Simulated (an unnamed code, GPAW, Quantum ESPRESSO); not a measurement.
# Angle-resolved view of the (100) face of CsCl-type BaZn (slab Ba3Zn2), part 6 of 8

Aim: the bands that angle-resolved photoemission would see on the (100) face of CsCl-type BaZn (slab Ba3Zn2), and the vacuum level.

unnamed code, Quantum ESPRESSO 7.5 and GPAW 26.7.0; DFT, PBEsol, plane-wave PAW, default files, scalar-relativistic (the session's first sound run).

So far, work function, upper face (eV): step 2 (relaxing the atoms, PBEsol) 2.53; step 3 (layer-resolved bands, DOS and potential, PBEsol) 2.50; step 4 (with spin–orbit coupling, PBEsol spin-orbit) 2.50; step 5 (with LDA) 2.64; step 7 (Quantum ESPRESSO: planar potential) 2.50.

## 9. Quantum ESPRESSO: bands

Level of this step: DFT, PBEsol, plane waves, ultrasoft GBRV pseudopotentials, scalar-relativistic (Quantum ESPRESSO).

The bands are solved at chosen points on the fixed potential, and their plane-wave coefficients give each state's share by layer.

bands.in reads:

```
&control
  calculation = 'bands'
  prefix = 'pes'
  outdir = './tmp'
  pseudo_dir = './pp'
  verbosity = 'high'
/
&system
  ibrav = 0
  nat = 5
  ntyp = 2
  ecutwfc = 40.0
  ecutrho = 200.0
  occupations = 'smearing'
  nbnd = 46
  smearing = 'fd'
  degauss = 0.00367
/
&electrons
  conv_thr = 3e-08
  mixing_beta = 0.3
  electron_maxstep = 120
  mixing_mode = 'local-TF'
  diago_full_acc = .true.
/
ATOMIC_SPECIES
Ba 137.3270 ba_pbesol_v1.uspp.F.UPF
Zn 65.3800 zn_pbesol_v1.uspp.F.UPF
CELL_PARAMETERS angstrom
 4.078513340 0.000000000 0.000000000
 0.000000000 4.078513340 0.000000000
 0.000000000 0.000000000 21.157026680
ATOMIC_POSITIONS crystal
Ba 1.000000000 1.000000000 0.680968120
Zn 0.500000000 0.500000000 0.597293840
Ba 1.000000000 1.000000000 0.500000000
Zn 0.500000000 0.500000000 0.402706160
Ba 1.000000000 1.000000000 0.319031880
K_POINTS crystal
48
 0.50000000 0.50000000 0.00000000 1
 0.47500000 0.47500000 0.00000000 1
 0.45000000 0.45000000 0.00000000 1
 0.42500000 0.42500000 0.00000000 1
 0.40000000 0.40000000 0.00000000 1
 0.37500000 0.37500000 0.00000000 1
 ! [... 40 more points ...]
 0.50000000 0.42857143 0.00000000 1
 0.50000000 0.46428571 0.00000000 1
```

Run with:

```bash
$ OMP_NUM_THREADS=1 mpirun -n 4 pw.x -nk 4 -in bands.in > bands.out
```

What it wrote:

```text
[banner, memory and clock lines left out]
Program PWSCF v.7.5 starts

          URL

     Atomic positions and unit cell read from directory:
     ./tmp/pes.save/

     Message from routine setup:
     using ibrav=0 with symmetry is DISCOURAGED, use correct ibrav instead

     G-vector sticks info

     bravais-lattice index     =            0
     lattice parameter (alat)  =       7.7073  a.u.
     unit-cell volume          =    2374.9529 (a.u.)^3
     number of atoms/cell      =            5
     number of atomic types    =            2
     number of electrons       =        70.00
     number of Kohn-Sham states=           46
     kinetic-energy cutoff     =      40.0000  Ry
     charge density cutoff     =     200.0000  Ry
     Exchange-correlation= SLA  PW   PSX  PSC
                           (   1   4  10   8   0   0   0)

     celldm(1)=   7.707273  celldm(2)=   0.000000  celldm(3)=   0.000000
     celldm(4)=   0.000000  celldm(5)=   0.000000  celldm(6)=   0.000000

     crystal axes: (cart. coord. in units of alat)
               a(1) = (   1.000000   0.000000   0.000000 )
               a(2) = (   0.000000   1.000000   0.000000 )
               a(3) = (   0.000000   0.000000   5.187436 )

     reciprocal axes: (cart. coord. in units 2 pi/alat)
               b(1) = (  1.000000  0.000000  0.000000 )
               b(2) = (  0.000000  1.000000  0.000000 )
               b(3) = (  0.000000  0.000000  0.192773 )

     PseudoPot. # 1 for Ba read from file:
     ./pp/ba_pbesol_v1.uspp.F.UPF
     Pseudo is Ultrasoft + core correction, Zval = 10.0
     Generated by new atomic code, or converted to UPF format
     Using radial grid of  907 points,  7 beta functions with:
                l(1) =   0
                l(2) =   0
                l(3) =   1
                l(4) =   1
                l(5) =   2
                l(6) =   2
                l(7) =   3
     Q(r) pseudized with  6 coefficients,  rinner =    1.700   1.700   1.700
                                                       1.700   1.700   1.700
                                                       1.700

     PseudoPot. # 2 for Zn read from file:
     ./pp/zn_pbesol_v1.uspp.F.UPF
     Pseudo is Ultrasoft, Zval = 20.0
     Generated by new atomic code, or converted to UPF format
     Using radial grid of  943 points,  6 beta functions with:
                l(1) =   0
                l(2) =   0
                l(3) =   1
                l(4) =   1
                l(5) =   2
                l(6) =   2
     Q(r) pseudized with  8 coefficients,  rinner =    1.100   1.100   1.100
                                                       1.100   1.100

     atomic species   valence    mass     pseudopotential
     Ba               10.00   137.32700     Ba( 1.00)
     Zn               20.00    65.38000     Zn( 1.00)

     16 Sym. Ops., with inversion, found

                                    s                        frac. trans.

      isym =  1     identity

 cryst.   s( 1) = (     1          0          0      )
                  (     0          1          0      )
                  (     0          0          1      )

 cart.    s( 1) = (  1.0000000  0.0000000  0.0000000 )
                  (  0.0000000  1.0000000  0.0000000 )
                  (  0.0000000  0.0000000  1.0000000 )

      isym =  2     180 deg rotation - cart. axis [0,0,1]

 cryst.   s( 2) = (    -1          0          0      )
                  (     0         -1          0      )
                  (     0          0          1      )

 cart.    s( 2) = ( -1.0000000  0.0000000  0.0000000 )
                  (  0.0000000 -1.0000000  0.0000000 )
                  (  0.0000000  0.0000000  1.0000000 )

      isym =  3     180 deg rotation - cart. axis [0,1,0]

 cryst.   s( 3) = (    -1          0          0      )
                  (     0          1          0      )
                  (     0          0         -1      )

 cart.    s( 3) = ( -1.0000000  0.0000000  0.0000000 )
                  (  0.0000000  1.0000000  0.0000000 )
                  (  0.0000000  0.0000000 -1.0000000 )

      isym =  4     180 deg rotation - cart. axis [1,0,0]

 cryst.   s( 4) = (     1          0          0      )
                  (     0         -1          0      )
                  (     0          0         -1      )

 cart.    s( 4) = (  1.0000000  0.0000000  0.0000000 )
                  (  0.0000000 -1.0000000  0.0000000 )
                  (  0.0000000  0.0000000 -1.0000000 )

      isym =  5     180 deg rotation - cart. axis [1,1,0]

 cryst.   s( 5) = (     0          1          0      )
[...]
cart.    s( 5) = (  0.0000000  1.0000000  0.0000000 )
[...]
isym =  6     180 deg rotation - cart. axis [1,-1,0]

 cryst.   s( 6) = (     0         -1          0      )
[...]
cart.    s( 6) = (  0.0000000 -1.0000000  0.0000000 )
[...]
isym =  7      90 deg rotation - cart. axis [0,0,-1]

 cryst.   s( 7) = (     0         -1          0      )
[...]
cart.    s( 7) = (  0.0000000  1.0000000  0.0000000 )
[...]
isym =  8      90 deg rotation - cart. axis [0,0,1]

 cryst.   s( 8) = (     0          1          0      )
[...]
cart.    s( 8) = (  0.0000000 -1.0000000  0.0000000 )
[...]
isym =  9     inversion

 cryst.   s( 9) = (    -1          0          0      )
[...]
cart.    s( 9) = ( -1.0000000  0.0000000  0.0000000 )
[...]
isym = 10     inv. 180 deg rotation - cart. axis [0,0,1]

 cryst.   s(10) = (     1          0          0      )
[...]
cart.    s(10) = (  1.0000000  0.0000000  0.0000000 )
[...]
isym = 11     inv. 180 deg rotation - cart. axis [0,1,0]

 cryst.   s(11) = (     1          0          0      )
[...]
cart.    s(11) = (  1.0000000  0.0000000  0.0000000 )
[...]
isym = 12     inv. 180 deg rotation - cart. axis [1,0,0]

 cryst.   s(12) = (    -1          0          0      )
[...]
cart.    s(12) = ( -1.0000000  0.0000000  0.0000000 )
[...]
isym = 13     inv. 180 deg rotation - cart. axis [1,1,0]

 cryst.   s(13) = (     0         -1          0      )
[...]
cart.    s(13) = (  0.0000000 -1.0000000  0.0000000 )
[...]
isym = 14     inv. 180 deg rotation - cart. axis [1,-1,0]

 cryst.   s(14) = (     0          1          0      )
[...]
cart.    s(14) = (  0.0000000  1.0000000  0.0000000 )
[...]

     Check: negative core charge=   -0.000001

     The potential is recalculated from file :
     ./tmp/pes.save/charge-density

     negative rho (up, down):  2.650E-01 0.000E+00
     Starting wfcs are   65 randomized atomic wfcs

     Band Structure Calculation
     Davidson diagonalization with overlap

     Computing kpt #:     1  of    12 on this pool

     Computing kpt #:     2  of    12 on this pool

     Computing kpt #:     3  of    12 on this pool

     Computing kpt #:     4  of    12 on this pool

     Computing kpt #:     5  of    12 on this pool

     Computing kpt #:     6  of    12 on this pool

     Computing kpt #:     7  of    12 on this pool

     Computing kpt #:     8  of    12 on this pool

     Computing kpt #:     9  of    12 on this pool

     Computing kpt #:    10  of    12 on this pool

     Computing kpt #:    11  of    12 on this pool

     Computing kpt #:    12  of    12 on this pool

     ethr =  4.29E-11,  avg # of iterations = 44.5

     End of band structure calculation

          k = 0.5000 0.5000 0.0000 ( 10140 PWs)   bands (ev):

  -122.3920-122.3920 -76.7083 -76.7083 -76.7006 -76.7006 -76.7006 -76.7006
   -25.3654 -25.3638 -24.8663 -10.8449 -10.8449 -10.8396 -10.8396 -10.7766
   -10.6332 -10.3850 -10.3850  -9.9745  -3.6274  -3.6128  -3.6128  -3.6026
    -3.5992  -3.5961  -3.5961  -3.5589  -3.5285  -3.5277  -0.3321   0.2735
     2.2112   2.2112   2.2222   3.0365   3.0365   4.0645   4.4827   5.5177
     5.5177   5.7807   5.9168   5.9168   6.1949   7.5289

          k = 0.4750 0.4750 0.0000 ( 10145 PWs)   bands (ev):

  -122.3920-122.3920 -76.7083 -76.7083 -76.7006 -76.7006 -76.7006 -76.7006
   -25.3659 -25.3643 -24.8668 -10.8427 -10.8421 -10.8375 -10.8368 -10.7775
   -10.6341 -10.3828 -10.3822  -9.9753  -3.6273  -3.6131  -3.6127  -3.6026
    -3.5991  -3.5967  -3.5961  -3.5591  -3.5292  -3.5285  -0.3284   0.2641
     2.2212   2.2226   2.2383   3.0238   3.0439   4.1011   4.4784   5.4526
     5.5223   5.8133   5.8705   5.9106   6.2514   7.5103

          k = 0.4500 0.4500 0.0000 ( 10139 PWs)   bands (ev):

  -122.3920-122.3920 -76.7083 -76.7083 -76.7006 -76.7006 -76.7006 -76.7006
   -25.3674 -25.3659 -24.8683 -10.8362 -10.8336 -10.8311 -10.8284 -10.7801
   -10.6366 -10.3761 -10.3737  -9.9777  -3.6269  -3.6140  -3.6124  -3.6029
    -3.5988  -3.5984  -3.5961  -3.5598  -3.5313  -3.5308  -0.3183   0.2363
     2.2511   2.2592   2.2858   2.9906   3.0662   4.2057   4.4611   5.3105
     5.5354   5.7795   5.8651   5.8916   6.3765   7.4512

          k = 0.4250 0.4250 0.0000 ( 10121 PWs)   bands (ev):

  -122.3920-122.3920 -76.7083 -76.7083 -76.7006 -76.7006 -76.7006 -76.7006
   -25.3699 -25.3683 -24.8708 -10.8254 -10.8207 -10.8198 -10.8146 -10.7841
   -10.6406 -10.3650 -10.3597  -9.9817  -3.6263  -3.6151  -3.6118  -3.6037
    -3.6005  -3.5987  -3.5960  -3.5609  -3.5348  -3.5346  -0.3055   0.1917
     2.3006   2.3258   2.3622   2.9487   3.1027   4.3617   4.4211   5.1413
     5.5550   5.6822   5.8582   5.9056   6.5376   7.2502

          k = 0.4000 0.4000 0.0000 ( 10107 PWs)   bands (ev):

  -122.3920-122.3920 -76.7083 -76.7083 -76.7006 -76.7006 -76.7006 -76.7006
[...]
5.5768   5.5880   5.8086   5.9347   6.7176   6.9870

          k = 0.3750 0.3750 0.0000 ( 10143 PWs)   bands (ev):

  -122.3920-122.3920 -76.7083 -76.7083 -76.7006 -76.7006 -76.7006 -76.7006
[...]
5.4963   5.5932   5.7412   5.9570   6.7359   6.8183

          k = 0.3500 0.3500 0.0000 ( 10151 PWs)   bands (ev):

  -122.3920-122.3920 -76.7083 -76.7083 -76.7006 -76.7006 -76.7006 -76.7006
[...]
5.4034   5.5909   5.6558   5.9666   6.5587   6.6403

          k = 0.3250 0.3250 0.0000 ( 10145 PWs)   bands (ev):

  -122.3920-122.3920 -76.7083 -76.7083 -76.7006 -76.7006 -76.7006 -76.7006
[...]
5.3062   5.5516   5.5537   5.9396   6.3814   6.5508

          k = 0.3000 0.3000 0.0000 ( 10141 PWs)   bands (ev):

  -122.3920-122.3920 -76.7083 -76.7083 -76.7006 -76.7006 -76.7006 -76.7006
[...]
5.2130   5.4386   5.4617   5.9070   6.1518   6.3770

          k = 0.2750 0.2750 0.0000 ( 10125 PWs)   bands (ev):

  -122.3920-122.3920 -76.7083 -76.7083 -76.7006 -76.7006 -76.7006 -76.7006
[...]
5.1129   5.3148   5.3264   5.9146   6.0021   6.1614

          k = 0.2500 0.2500 0.0000 ( 10123 PWs)   bands (ev):

  -122.3920-122.3920 -76.7083 -76.7083 -76.7006 -76.7006 -76.7006 -76.7006
[...]
4.9999   5.1657   5.1868   5.9326   5.9448   5.9565

          k = 0.2250 0.2250 0.0000 ( 10129 PWs)   bands (ev):

  -122.3920-122.3920 -76.7083 -76.7083 -76.7006 -76.7006 -76.7006 -76.7006
[...]
4.9482   5.0003   5.0576   5.7438   5.8841   6.0246

          k = 0.2000 0.2000 0.0000 ( 10107 PWs)   bands (ev):

  -122.3920-122.3920 -76.7083 -76.7083 -76.7006 -76.7006 -76.7006 -76.7006
[...]
4.8620   4.9280   5.0162   5.6049   5.8195   6.1187

          k = 0.1750 0.1750 0.0000 ( 10115 PWs)   bands (ev):

  -122.3920-122.3920 -76.7083 -76.7083 -76.7006 -76.7006 -76.7006 -76.7006
[...]
4.7989   4.8829   5.1594   5.5221   5.7920   6.2441

          k = 0.1500 0.1500 0.0000 ( 10111 PWs)   bands (ev):

  -122.3920-122.3920 -76.7083 -76.7083 -76.7006 -76.7006 -76.7006 -76.7006
[...]
4.6736   4.9701   5.2615   5.4934   5.8016   6.3908

          k = 0.1250 0.1250 0.0000 ( 10123 PWs)   bands (ev):

  -122.3920-122.3920 -76.7083 -76.7083 -76.7006 -76.7006 -76.7006 -76.7006
[...]
4.6264   5.0824   5.2670   5.5074   5.8255   6.5195

[...]
k = 0.5000 0.2143 0.0000 ( 10148 PWs)   bands (ev):

  -122.3920-122.3920 -76.7083 -76.7083 -76.7006 -76.7006 -76.7006 -76.7006
[...]
4.8537   5.1968   5.4335   5.7040   5.7418   6.8431

          k = 0.5000 0.2500 0.0000 ( 10146 PWs)   bands (ev):

  -122.3920-122.3920 -76.7083 -76.7083 -76.7006 -76.7006 -76.7006 -76.7006
[...]
5.0827   5.2852   5.4695   5.6056   5.9379   6.8991

          k = 0.5000 0.2857 0.0000 ( 10152 PWs)   bands (ev):

  -122.3920-122.3920 -76.7083 -76.7083 -76.7006 -76.7006 -76.7006 -76.7006
[...]
5.1685   5.3022   5.3805   5.8034   6.2759   6.7711

          k = 0.5000 0.3214 0.0000 ( 10138 PWs)   bands (ev):

  -122.3920-122.3920 -76.7083 -76.7083 -76.7006 -76.7006 -76.7006 -76.7006
[...]
5.0702   5.4807   5.5024   5.9722   6.6848   6.7389

          k = 0.5000 0.3571 0.0000 ( 10144 PWs)   bands (ev):

  -122.3920-122.3920 -76.7083 -76.7083 -76.7006 -76.7006 -76.7006 -76.7006
[...]
5.1968   5.5833   5.6695   6.0250   6.7587   6.8772

          k = 0.5000 0.3929 0.0000 ( 10130 PWs)   bands (ev):

  -122.3920-122.3920 -76.7083 -76.7083 -76.7006 -76.7006 -76.7006 -76.7006
[...]
5.3178   5.6857   5.7920   5.9767   6.5554   7.1453

          k = 0.5000 0.4286 0.0000 ( 10138 PWs)   bands (ev):

  -122.3920-122.3920 -76.7083 -76.7083 -76.7006 -76.7006 -76.7006 -76.7006
   -25.3674 -25.3659 -24.8683 -10.8501 -10.8446 -10.8195 -10.8148 -10.7800
   -10.6366 -10.3903 -10.3593  -9.9777  -3.6268  -3.6140  -3.6126  -3.6029
    -3.5986  -3.5974  -3.5972  -3.5600  -3.5313  -3.5307  -0.3169   0.2357
     2.2485   2.2625   2.2879   2.9997   3.0493   4.2113   4.4726   5.3891
     5.4210   5.7848   5.8680   5.8954   6.3842   7.4350

          k = 0.5000 0.4643 0.0000 ( 10138 PWs)   bands (ev):

  -122.3920-122.3920 -76.7083 -76.7083 -76.7006 -76.7006 -76.7006 -76.7006
   -25.3659 -25.3643 -24.8668 -10.8462 -10.8409 -10.8385 -10.8333 -10.7775
   -10.6341 -10.3864 -10.3785  -9.9753  -3.6273  -3.6131  -3.6127  -3.6026
    -3.5991  -3.5964  -3.5963  -3.5591  -3.5292  -3.5285  -0.3282   0.2639
     2.2200   2.2242   2.2387   3.0277   3.0394   4.1020   4.4792   5.4776
     5.4921   5.8178   5.8729   5.9058   6.2531   7.5102

     XML data file, pseudopotentials, collected wavefunctions

```

A(k,E), total over k along the path and E. Zero: Fermi level.

Ten even steps from '0' (0.2 eV⁻¹) to '9' (9.2 eV⁻¹), each cell a mean:
```
544333432222222222112222222345
333344323333333345544433344333
112212454333333334444444454211
122211123332222333344444322221
110123334555555544334542100011
101123443334443211111123211001
222344321111111111100001333222
233421111111111123211111234332
321000001100000110111011100123
000000000011111000000100000000
000000000000000000000000000000
000000000000000000000000000000
111110000000000000001111111111
111112111000000011222111111111
000000111111111111100000000000
000000000110001100000000000000
000000000001110000000000000000
000000000000000000000000000000
111111111111111111111111111111
777777666666666666666666677777
999999999999999999999999999999
111111111111111111111111111111
```
Columns: k along the path (Å⁻¹) from 0 to 2.63; rows upwards: E (eV) from -7.7 to 2.86.

Peaks of A(k,E) at the labelled points: for each region the eleven nearest the zero at most, each over 6 % of that point's highest, and the highest may be left out; weight and spread sum the levels within three half widths or 0.3 eV, so near peaks share levels. Peaks of the spectral function, the first 40 of 72 rows:

```tsv
point	weight on	E (eV)	A (1/eV)	weight near the peak	rms spread of levels (eV)
M	total	-6.82	15.52	10	0.033
M	total	-3.56	1.866	1	0
M	total	-2.96	1.879	1	0
M	total	-1.02	5.053	3	0.005
M	total	-0.2	3.617	2	0
M	total	0.84	2.214	2	0.209
M	total	1.24	2.24	2	0.209
M	total	2.64	5.651	6	0.239
M	top	-6.82	6.627	4.279	0.035
M	top	-3.56	0.596	0.302	0
M	top	-2.96	0.791	0.437	0
M	top	-1.02	1.615	0.943	0.005
M	top	-0.2	1.47	0.831	0
M	top	0.84	0.794	0.705	0.209
M	top	1.24	0.813	0.705	0.209
M	top	2.64	2.505	2.606	0.234
M	middle	-6.82	2.268	1.442	0.024
M	middle	-3.56	0.674	0.396	0
M	middle	-2.98	0.297	0.523	0.26
M	middle	-1.02	1.822	1.113	0.005
M	middle	-0.2	0.677	0.339	0
M	middle	0.84	0.624	0.59	0.209
M	middle	1.24	0.611	0.59	0.209
M	middle	2.3	0.675	0.585	0.188
M	middle	2.66	0.619	0.765	0.272
Γ	total	-6.84	15.7	10	0.026
Γ	total	-4.94	1.885	1	0
Γ	total	-4.14	1.81	1	0
Γ	total	-1.8	1.768	1	0
Γ	total	-0.58	2.01	1	0
Γ	total	0.54	6.472	6	0.235
Γ	total	1.72	3.988	3	0.252
Γ	total	2.42	4.46	3	0.098
Γ	top	-6.84	6.752	4.306	0.027
Γ	top	-4.94	0.615	0.309	0
Γ	top	-4.14	0.745	0.418	0
Γ	top	-1.8	0.574	0.318	0
Γ	top	-0.58	0.807	0.407	0
Γ	top	0.52	2.624	2.191	0.183
Γ	top	1.72	1.25	0.751	0.192
```

Levels are drawn here with a half width of 0.2 eV, so heights of A(k,E) don't compare between steps with other widths.

(Part 6 of 8 ends here.)

[Logs are printed without paths, hosts, clocks, repeated set-up lines and the standing remarks that a program may print on its own settings, such as how far it seeks lower states.]

[Hosts, paths, dates, database ids (printed as entryN), source tags and the programs' standing remarks are cut or masked in the printed files.]

[Maps of the electrostatic potential energy from the unnamed code leave out the sawtooth potential of an applied field or a dipole correction, so their vacuum need not be flat; work functions include it.]
